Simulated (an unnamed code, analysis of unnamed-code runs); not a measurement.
# Does V_S go to the (100) surface of KS?

Question: does neutral V_S prefer the (100) surface of KS or the inside, and by how much? The same defect is put at one site in each of several layers from the top towards the middle of one slab. Model: a cell of 48 host atoms with 1 S taken out.

Calculated with the unnamed code; plane-wave PAW DFT, PBEsol; a slab with vacuum, neutral defects.

This is a report of a sequence of runs, with most program output left out.

## 1. The starting structure

The cell holds 47 atoms: 24 K and 23 S. Its edges and angles: a = 11.692 Å, b = 8.513 Å, c = 26.000 Å, α = 90.0°, β = 90.0°, γ = 90.0°. It derives from KS (space group P-62m), repeated 2×1×1. Vacuum lies along c. Nearest the centre at fractional (0.410, 0.745, 0.725): S44 at 2.12 Å, K35 at 2.96 Å, K8 at 3.00 Å, K33 at 3.05 Å, K7 at 3.19 Å, S21 at 3.73 Å, K31 at 4.61 Å, K30 at 4.75 Å.

Coordinates:

```xyz
47
Lattice="0.0000 11.6923 0.0000 -8.5125 0.0000 0.0000 0.0000 0.0000 26.0000" Properties=species:S:1:pos:R:3
K    -3.3118    2.9268    9.4308
K    -7.8886    2.9258   11.9089
K    -8.2677    2.9313    6.9395
K    -0.4695    0.0047    9.5175
K    -4.8562    0.0084    7.1607
K    -5.0246    0.0032   11.5184
K    -7.5673    2.9291   16.5858
K    -4.0125    2.9251   19.0692
K    -3.6325    2.9268   14.1035
K    -4.7239    0.0004   16.4955
K    -0.7675    0.0033   14.4956
K    -0.5981    0.0001   18.8528
S    -2.0945    4.7891    7.1717
S    -2.0893    1.0653    7.1608
S    -2.1215    1.0714   11.9193
S    -2.1205    4.7824   11.9192
S    -6.3720    1.8639    9.2288
S    -6.3681    3.9889    9.2301
S    -6.3776    4.7807   14.0944
S    -6.3768    1.0715   14.0954
S    -6.3489    1.0621   18.8424
S    -2.1107    1.8632   16.7852
S    -2.1145    3.9884   16.7783
K    -3.3158    8.7723    9.4308
K    -7.8907    8.7744   11.9072
K    -8.2701    8.7772    6.9368
K    -0.4670    5.8514    9.5187
K    -4.8550    5.8538    7.1595
K    -5.0234    5.8506   11.5172
K    -7.5722    8.7749   16.5781
K    -4.0104    8.7699   19.0822
K    -3.6356    8.7733   14.1062
K    -4.7268    5.8514   16.4945
K    -0.7687    5.8508   14.4945
K    -0.5992    5.8460   18.8519
S    -2.0977   10.6337    7.1748
S    -2.0915    6.9130    7.1661
S    -2.1215    6.9204   11.9209
S    -2.1218   10.6260   11.9196
S    -6.3726    7.7117    9.2287
S    -6.3726    9.8365    9.2307
S    -6.3771   10.6255   14.0945
S    -6.3768    6.9184   14.0914
S    -6.3558    6.9197   18.8346
S    -6.3467   10.6303   18.8487
S    -2.1156    7.7081   16.7885
S    -2.1157    9.8327   16.7825
```

The cell's shortest repeat is 8.5 Å.

## 2. The clean slab

The slab is cut stoichiometric, symmetric and without a dipole, at the in-plane lattice of the database's bulk structure, and all its atoms relax. Miller indices refer to pymatgen's conventional standard cell, whose axes can be ordered otherwise than in the space-group symbol.

The input, slab/input.yaml:

```yaml
crystal:
  lattice:
    - [0.0, 5.84614, 0.0]
    - [-8.512544, 0.0, 0.0]
    - [0.0, 0.0, 26.0]
  atoms:
    - { symbol: K, position: [0.5, 0.3921359, 0.3582292] }
    - { symbol: K, position: [0.5, 0.928932, 0.4596986] }
    - { symbol: K, position: [0.5, 0.928932, 0.2567599] }
    - { symbol: K, position: [0.0, 0.0571433, 0.3582292] }
    - { symbol: K, position: [0.0, 0.5964284, 0.2711414] }
    - { symbol: K, position: [0.0, 0.5964284, 0.4453171] }
    - { symbol: K, position: [0.5, 0.8921359, 0.6417708] }
    - { symbol: K, position: [0.5, 0.428932, 0.7432401] }
    - { symbol: K, position: [0.5, 0.428932, 0.5403014] }
    - { symbol: K, position: [0.0, 0.5571433, 0.6417708] }
    - { symbol: K, position: [0.0, 0.0964284, 0.5546829] }
    - { symbol: K, position: [0.0, 0.0964284, 0.7288586] }
    - { symbol: S, position: [0.8177608, 0.25, 0.2637154] }
    - { symbol: S, position: [0.1822392, 0.25, 0.2637154] }
    - { symbol: S, position: [0.1822392, 0.25, 0.4527431] }
    - { symbol: S, position: [0.8177608, 0.25, 0.4527431] }
    - { symbol: S, position: [0.3190239, 0.75, 0.3582292] }
    - { symbol: S, position: [0.6809761, 0.75, 0.3582292] }
    - { symbol: S, position: [0.8177608, 0.75, 0.5472569] }
    - { symbol: S, position: [0.1822392, 0.75, 0.5472569] }
    - { symbol: S, position: [0.1822392, 0.75, 0.7362846] }
    - { symbol: S, position: [0.8177608, 0.75, 0.7362846] }
    - { symbol: S, position: [0.3190239, 0.25, 0.6417708] }
    - { symbol: S, position: [0.6809761, 0.25, 0.6417708] }
basis:
  ecutwfc: 420
  xc_grid: 2
hamiltonian:
  xc: pbesol
kpoints:
  mp_grid: { grid: [4, 2, 1] }
scf:
  occupations: { method: fermi_dirac, width: 0.01 }
  max_iter: 80
relax:
  f_tol: 0.01
  max_steps: 100
  random_displacement: { amplitude: 0.03, seed: 6327 }
output:
  forces: true
  eigenvalues: true
```

Run with:

```sh
$ dft run input.yaml --threads 4 --pin off --max-ram 15073MiB --backend cpu --events-out ev --progress --plain --runs-dir out
```

Wall time 2.1 min (4 threads of Arm Neoverse V1, shared host); peak memory 2.5 GiB.

Relaxation path:

```csv
step,energy less that of the first step (eV),largest force component (eV/Å)
1,0.0000,0.6833
2,-0.4377,0.3802
3,-0.5930,0.0978
4,-0.6129,0.0303
5,-0.6146,0.0059
```

The atoms that moved most (Å, from the sites as typed, ahead of the random displacement, the mean shift of all atoms taken out):

```csv
atom,dx,dy,dz,length
K3,-0.368,0.000,0.251,0.445
K8,-0.367,-0.001,-0.250,0.445
S21,0.028,-0.002,-0.306,0.307
S14,0.028,-0.003,0.304,0.305
S13,0.029,0.004,0.301,0.303
S22,0.031,0.005,-0.300,0.301
K12,0.215,-0.002,-0.101,0.238
K5,0.214,-0.001,0.101,0.237
```

The relaxed structure:

```xyz
24
Lattice="0.0000 5.8461 0.0000 -8.5125 0.0000 0.0000 0.0000 0.0000 26.0000" Properties=species:S:1:pos:R:3
K    -3.3159    2.9273    9.4271
K    -7.8902    2.9268   11.9056
K    -8.2684    2.9268    6.9329
K    -0.4690    0.0046    9.5153
K    -4.8557    0.0034    7.1575
K    -5.0242    0.0040   11.5182
K    -7.5716    2.9278   16.5863
K    -4.0115    2.9264   19.0805
K    -3.6336    2.9271   14.1079
K    -4.7248    0.0035   16.4980
K    -0.7677    0.0042   14.4951
K    -0.5988    0.0022   18.8557
S    -2.0915    4.7889    7.1648
S    -2.0932    1.0666    7.1673
S    -2.1213    1.0729   11.9199
S    -2.1213    4.7814   11.9192
S    -6.3705    1.8646    9.2278
S    -6.3707    3.9891    9.2275
S    -6.3774    4.7814   14.0939
S    -6.3774    1.0729   14.0938
S    -6.3497    1.0672   18.8445
S    -6.3463    4.7894   18.8503
S    -2.1137    1.8640   16.7862
S    -2.1140    3.9886   16.7851
```

With the common shift taken out, atoms move by up to 0.45 Å from the bulk-cut sites, and by up to 0.31 Å along the normal.

On a dense mesh the slab's energy differs by under 1 meV an atom, so the sampling is kept; the layers are compared at one sampling, where most of this error should cancel, which was not tested.

## 3. Does the supercell reconstruct?

The clean supercell is relaxed from displaced atoms, since a reconstruction that only the larger cell allows would otherwise be counted to the defect.

The input, pristine.relax/input.yaml:

```yaml
crystal:
  lattice:
    - [0.0, 11.69228, 0.0]
    - [-8.512544, 0.0, 0.0]
    - [0.0, 0.0, 26.0]
  atoms:
    - { symbol: K, position: [0.25036499, 0.38953426, 0.36258258] }
    - { symbol: K, position: [0.2503202, 0.92689017, 0.45790617] }
    - { symbol: K, position: [0.2503218, 0.97132374, 0.26665192] }
    - { symbol: K, position: [0.00039317, 0.05509292, 0.36597264] }
[... 38 atom lines left out ...]
    - { symbol: S, position: [0.90893303, 0.74917593, 0.5420731] }
    - { symbol: S, position: [0.59175906, 0.74917097, 0.54206948] }
    - { symbol: S, position: [0.59126969, 0.74592253, 0.72478939] }
    - { symbol: S, position: [0.90962339, 0.74552058, 0.72501158] }
    - { symbol: S, position: [0.65942378, 0.24830247, 0.6456236] }
    - { symbol: S, position: [0.84113258, 0.24833437, 0.64558187] }
basis:
  ecutwfc: 420
  xc_grid: 2
hamiltonian:
  xc: pbesol
kpoints:
  mp_grid: { grid: [2, 2, 1] }
scf:
  occupations: { method: fermi_dirac, width: 0.01 }
  max_iter: 100
output:
  forces: true
relax:
  f_tol: 0.015
  max_steps: 80
  random_displacement: { amplitude: 0.05, seed: 6336 }
```

It took 2.4 min on 4 threads; peak memory 9.6 GiB; 8.9 min of CPU time.

Atoms end at most 0.01 Å from the small cell's positions, so the small cell's structure is at least a local minimum.

## 4. The defect, layer by layer

Each layer's defect is relaxed from random displacements. Layer 1 is shown in full.

The input, layer1_M0.relax/input.yaml:

```yaml
crystal:
  lattice:
    - [0.0, 11.69228, 0.0]
    - [-8.512544, 0.0, 0.0]
    - [0.0, 0.0, 26.0]
  atoms:
    - { symbol: K, position: [0.25031855, 0.38905393, 0.36272313] }
    - { symbol: K, position: [0.25023631, 0.92669798, 0.45803314] }
    - { symbol: K, position: [0.25070283, 0.97123328, 0.26690335] }
    - { symbol: K, position: [0.00040419, 0.05515769, 0.36605847] }
    - { symbol: K, position: [0.0007156, 0.57047463, 0.27541321] }
    - { symbol: K, position: [0.00027285, 0.59026121, 0.44301625] }
    - { symbol: K, position: [0.25051953, 0.88895316, 0.63791481] }
    - { symbol: K, position: [0.25017087, 0.47135782, 0.73343204] }
[... 35 atom lines left out ...]
    - { symbol: S, position: [0.59182023, 0.74663766, 0.72440919] }
    - { symbol: S, position: [0.90917396, 0.74556655, 0.72495167] }
    - { symbol: S, position: [0.65924501, 0.24852579, 0.64571287] }
    - { symbol: S, position: [0.84095817, 0.24854459, 0.64547968] }
basis:
  ecutwfc: 420
  xc_grid: 2
hamiltonian:
  xc: pbesol
kpoints:
  mp_grid: { grid: [2, 2, 1] }
scf:
  occupations: { method: fermi_dirac, width: 0.01 }
  max_iter: 100
output:
  forces: true
relax:
  f_tol: 0.03
  max_steps: 90
  random_displacement: { amplitude: 0.05, seed: 6328 }
```

The job ended after 5.6 min (4 threads; peak memory 9.5 GiB).

Relaxation path:

| step | energy less that of the first step (eV) | largest force component (eV/Å) |
| --- | --- | --- |
| 1 | 0.0000 | 1.3434 |
| 2 | -0.3716 | 0.3007 |
| 3 | -0.5208 | 0.2323 |
| 4 | -0.6346 | 0.2209 |
| 5 | -0.7402 | 0.1620 |
| 6 | -0.7972 | 0.0928 |
| 7 | -0.8150 | 0.0373 |
| 8 | -0.8184 | 0.0336 |
| 9 | -0.8214 | 0.0192 |

The atoms that moved most (Å, from the sites as typed, ahead of the random displacement):

| atom | dx | dy | dz | length |
| --- | --- | --- | --- | --- |
| S44 | 0.154 | -0.972 | -0.409 | 1.066 |
| K8 | -0.459 | 0.539 | -0.130 | 0.720 |
| K31 | -0.389 | -0.374 | -0.178 | 0.568 |
| K33 | 0.262 | 0.032 | -0.413 | 0.490 |
| K30 | 0.059 | -0.155 | 0.100 | 0.194 |
| K7 | 0.011 | 0.164 | 0.014 | 0.165 |
| K10 | -0.007 | 0.045 | 0.135 | 0.142 |
| S45 | -0.079 | 0.072 | 0.083 | 0.135 |

Neighbours of the ideal centre at the end:

```
atom  distance (Å)
 S44         1.237
  K8         2.297
 K35         2.914
  K7         3.079
 K33         3.523
 S21         3.660
 K31         4.089
 K30         4.555
```

All relaxations:

```
layer  depth (Å)  moment (μB)    outcome  structures computed  largest displacement from the input (Å)     time
    1       0.22            0  converged                    9                                     1.07  5.6 min
    2       2.30            0  converged                    8                                     1.00  4.7 min
    3       4.99            0  converged                    5                                     0.27  3.1 min
```

The relaxation ends 17 meV an atom lower than the displaced start, with a largest force component of 0.019 eV/Å.

## 5. Energies and states

Single points on the relaxed structures give the energies, all at one sampling, and show where the defect's states lie.

The input, layer1_M0.point.pbesol/input.yaml:

```yaml
crystal:
  lattice:
    - [0.0, 11.69228, 0.0]
    - [-8.512544, 0.0, 0.0]
    - [0.0, 0.0, 26.0]
  atoms:
    - { symbol: K, position: [0.25031837, 0.38800592, 0.36367418] }
    - { symbol: K, position: [0.24984826, 0.92551968, 0.45817592] }
[... 4 atom lines left out ...]
    - { symbol: K, position: [0.26449146, 0.88788436, 0.63844739] }
    - { symbol: K, position: [0.29620906, 0.52545638, 0.7284142] }
[... 12 atom lines left out ...]
    - { symbol: S, position: [0.0972174, 0.75669964, 0.72688511] }
[... 11 atom lines left out ...]
    - { symbol: K, position: [0.50308205, 0.52472596, 0.61849016] }
[... 1 atom line left out ...]
    - { symbol: K, position: [0.50147272, 0.06336874, 0.72797695] }
[... 8 atom lines left out ...]
    - { symbol: S, position: [0.50858737, 0.72878524, 0.70865377] }
[... 2 atom lines left out ...]
    - { symbol: S, position: [0.83997394, 0.25507714, 0.64767688] }
basis:
  ecutwfc: 420
  xc_grid: 2
hamiltonian:
  xc: pbesol
kpoints:
  mp_grid: { grid: [2, 2, 1] }
scf:
  occupations: { method: fermi_dirac, width: 0.01 }
  max_iter: 100
output:
  forces: true
  eigenvalues: true
  eigenstates: { localisation: true }
  populations: true
  write_density: true
  write_potential: true
  volumetric_format: npy
checkpoint:
  write: "../layer1_M0.point.pbesol.run"
  compress: false
  write_wavefunctions: false
  write_every: 100000
```

Elapsed: 91 s, on 4 threads; peak memory 9.7 GiB; 5.8 min of CPU time.

States next to the filling edge at the first k-point, on the run's own zero (eigenstates.tsv). The participation number counts the atoms that a state is spread over, of 47; bands count from 0.

```
spin  band  energy (eV)  occupation  participation  largest share on  share
both   171        0.315        2.00            1.5               S44   0.80
both   172        0.493        2.00            3.1               S45   0.40
both   173        0.560        2.00            5.7               S14   0.21
both   174        0.611        2.00            5.5               S13   0.22
both   175        0.714        2.00            2.7               S45   0.44
both   176        0.881        2.00            4.9               S13   0.23
both   177        1.852        0.00           13.1               S15   0.10
both   178        1.895        0.00            6.4               S18   0.19
both   179        2.008        0.00            6.5               S47   0.20
both   180        2.181        0.00           10.9               S43   0.11
both   181        2.516        0.00           16.4                K5   0.11
```

Under PBEsol, periodic cell with vacuum at the first k-point of a 2×2×1 Γ-centred mesh, the highest filled state is spread over 5 of 47 atoms, and the lowest empty one, 0.97 eV above it, is spread over 13 of 47 atoms.

Löwdin populations of the atoms near the centre, and their excess over far atoms of the same element, which can also hold differences between inequivalent host sites (the log counts sites from 0):

```
atom  distance from the centre (Å)  electrons  excess
 S44                          1.24      7.246   0.604
  K8                          2.30      8.217  -0.017
 K35                          2.91      8.219  -0.015
  K7                          3.08      8.274   0.040
 K33                          3.52      8.281   0.047
 S21                          3.66      6.665   0.023
 K31                          4.09      8.219  -0.015
 K30                          4.55      8.274   0.040
```

Valence density in the ca plane at fractional y = 0.745, through the centre, with atoms of S within 0.45 Å of it. It is the smooth field of the valence electrons, not physical close to the nuclei.

Values in units of 1e-1 e/Å³, 13 rows by 16 columns, each cell a mean:
```
1.0 0.4 0.5 4.8 8.3 3.5 0.3 0.9 7.0 7.8 1.5 0.1 0.0 0.0 0.0 0.0
5.2 0.4 0.4 5.4 8.0 4.0 0.3 1.0 7.1 7.8 1.6 0.1 0.0 0.0 0.0 0.0
4.4 0.4 0.3 0.9 1.8 0.7 0.6 0.6 1.2 1.3 0.3 0.0 0.0 0.0 0.0 0.0
3.5 0.3 0.3 0.7 0.9 0.4 1.0 0.8 0.2 0.1 0.0 0.0 0.0 0.0 0.0 0.0
5.6 0.4 0.6 5.5 7.2 2.0 0.4 0.6 1.1 0.6 0.1 0.0 0.0 0.0 0.0 0.0
1.5 0.4 0.8 7.1 7.9 2.6 0.3 2.5 7.7 3.8 0.3 0.0 0.0 0.0 0.0 0.0
0.4 0.5 0.6 4.6 7.7 1.5 0.4 3.9 8.5 6.0 0.4 0.0 0.0 0.0 0.0 0.0
2.5 0.4 0.8 7.6 7.8 2.9 0.3 1.3 4.1 1.8 0.2 0.0 0.0 0.0 0.0 0.0
5.7 0.4 0.5 3.7 5.4 1.4 0.4 0.4 0.4 0.2 0.1 0.0 0.0 0.0 0.0 0.0
3.0 0.3 0.3 0.4 0.5 0.3 0.9 0.6 0.3 0.3 0.1 0.0 0.0 0.0 0.0 0.0
5.4 0.4 0.3 1.7 3.6 1.3 0.4 0.7 3.1 3.6 0.6 0.0 0.0 0.0 0.0 0.0
4.0 0.4 0.5 6.3 7.8 4.4 0.3 1.2 8.2 8.3 1.8 0.1 0.0 0.0 0.0 0.0
0.6 0.5 0.6 3.9 8.4 2.6 0.3 0.8 6.0 7.1 1.0 0.0 0.0 0.0 0.0 0.0
```
Columns run along c (16.0 Å, from fractional 0.38 to 1.00 of the cell), rows up along a (11.7 Å). Atoms in or near the plane, at fractional coordinates: S at (0.54, 0.41), S at (0.54, 0.09), S at (0.73, 0.10), S at (0.55, 0.91), S at (0.54, 0.59), S at (0.71, 0.51), S at (0.73, 0.92).

Electrostatic potential energy in the ca plane at fractional y = 0.745, through the centre, with atoms of S within 0.45 Å of it. With pseudopotentials it is smooth inside the atoms' cores, unlike the true potential.

Values in eV, 13 rows by 16 columns, each cell a mean:
```
  3   2   3  -6 -27  -2   4   4 -16 -23   4   5   5   4   4   4
 -6   4   4  -7 -29  -2   4   4 -15 -21   4   5   5   4   4   4
 -5   3   3   3   1   3   2   2   2   2   5   5   4   4   4   4
 -2   3   3   3   3   3   0   1   3   4   5   4   4   4   4   4
 -7   4   4  -9 -20   3   3   4   5   5   5   5   4   4   4   4
  2   3   3 -15 -28   1   5   3 -17  -1   6   5   4   4   4   4
  3   1   3  -4 -13   3   5  -1 -30  -9   6   5   4   4   4   4
  1   3   4 -17 -30   1   5   5  -1   4   5   5   4   4   4   4
 -8   4   4  -3 -12   3   2   3   4   5   5   4   4   4   4   4
  0   3   3   4   4   3   0   1   3   4   5   4   4   4   4   4
 -8   4   3   2  -5   3   2   3  -2  -4   5   5   4   4   4   4
 -3   3   4 -10 -32  -3   4   4 -21 -26   4   5   5   4   4   4
  3   1   2  -3 -20   1   4   4  -9 -13   5   5   5   4   4   4
```
Columns run along c (16.0 Å, from fractional 0.38 to 1.00 of the cell; values clipped at the 3rd and 97th percentile), rows up along a (11.7 Å). Atoms in or near the plane, at fractional coordinates: S at (0.54, 0.41), S at (0.54, 0.09), S at (0.73, 0.10), S at (0.55, 0.91), S at (0.54, 0.59), S at (0.71, 0.51), S at (0.73, 0.92).

Against the clean slab and S (S12 rings, Pnnm; not the stable S8 form):

| layer | depth (Å) | total moment (μB) | formation energy (eV) | against the deepest layer (eV) |
| --- | --- | --- | --- | --- |
| 1 | 0.22 | 0 | 0.62 | -0.44 |
| 2 | 2.30 | 0 | 0.94 | -0.11 |
| 3 | 4.99 | 0 | 1.05 | 0.00 |

## 6. Results

```
highest less deepest of the layers obtained (PBEsol) : -0.44 eV
layer of the lowest energy (PBEsol)                  : 1
```

**Reading.** Under PBEsol V_S is 0.44 eV lower in layer 1 than in layer 3, 5.0 Å down, so it segregates to the surface. At 600 K the Boltzmann factor between the best layer and the deepest is about 4686 a site, entropy of vibration left out. The two deepest layers differ by 0.11 eV, so it has not levelled off: the slab is too thin, or the sites are unlike. The clean slab's gap at this sampling is 0.93 eV. Limits: neutral states alone; one site a layer, which need not be the same crystallographic site in every layer, at most four layers; one defect on one side of the slab, 8.5 Å from its images and with no dipole correction; the deepest layer of so thin a slab is not yet bulk, and the thickness was not varied; the in-plane lattice is the database's, not relaxed here; no adsorbates, no temperature.

[Logs are printed without paths, hosts, clocks, repeated set-up lines and the standing remarks that a program may print on its own settings, such as how far it seeks lower states.]

[Hosts, paths, dates, database ids (printed as entryN), source tags and the programs' standing remarks are cut or masked in the printed files.]

[Maps of the electrostatic potential energy from the unnamed code leave out the sawtooth potential of an applied field or a dipole correction, so their vacuum need not be flat.]
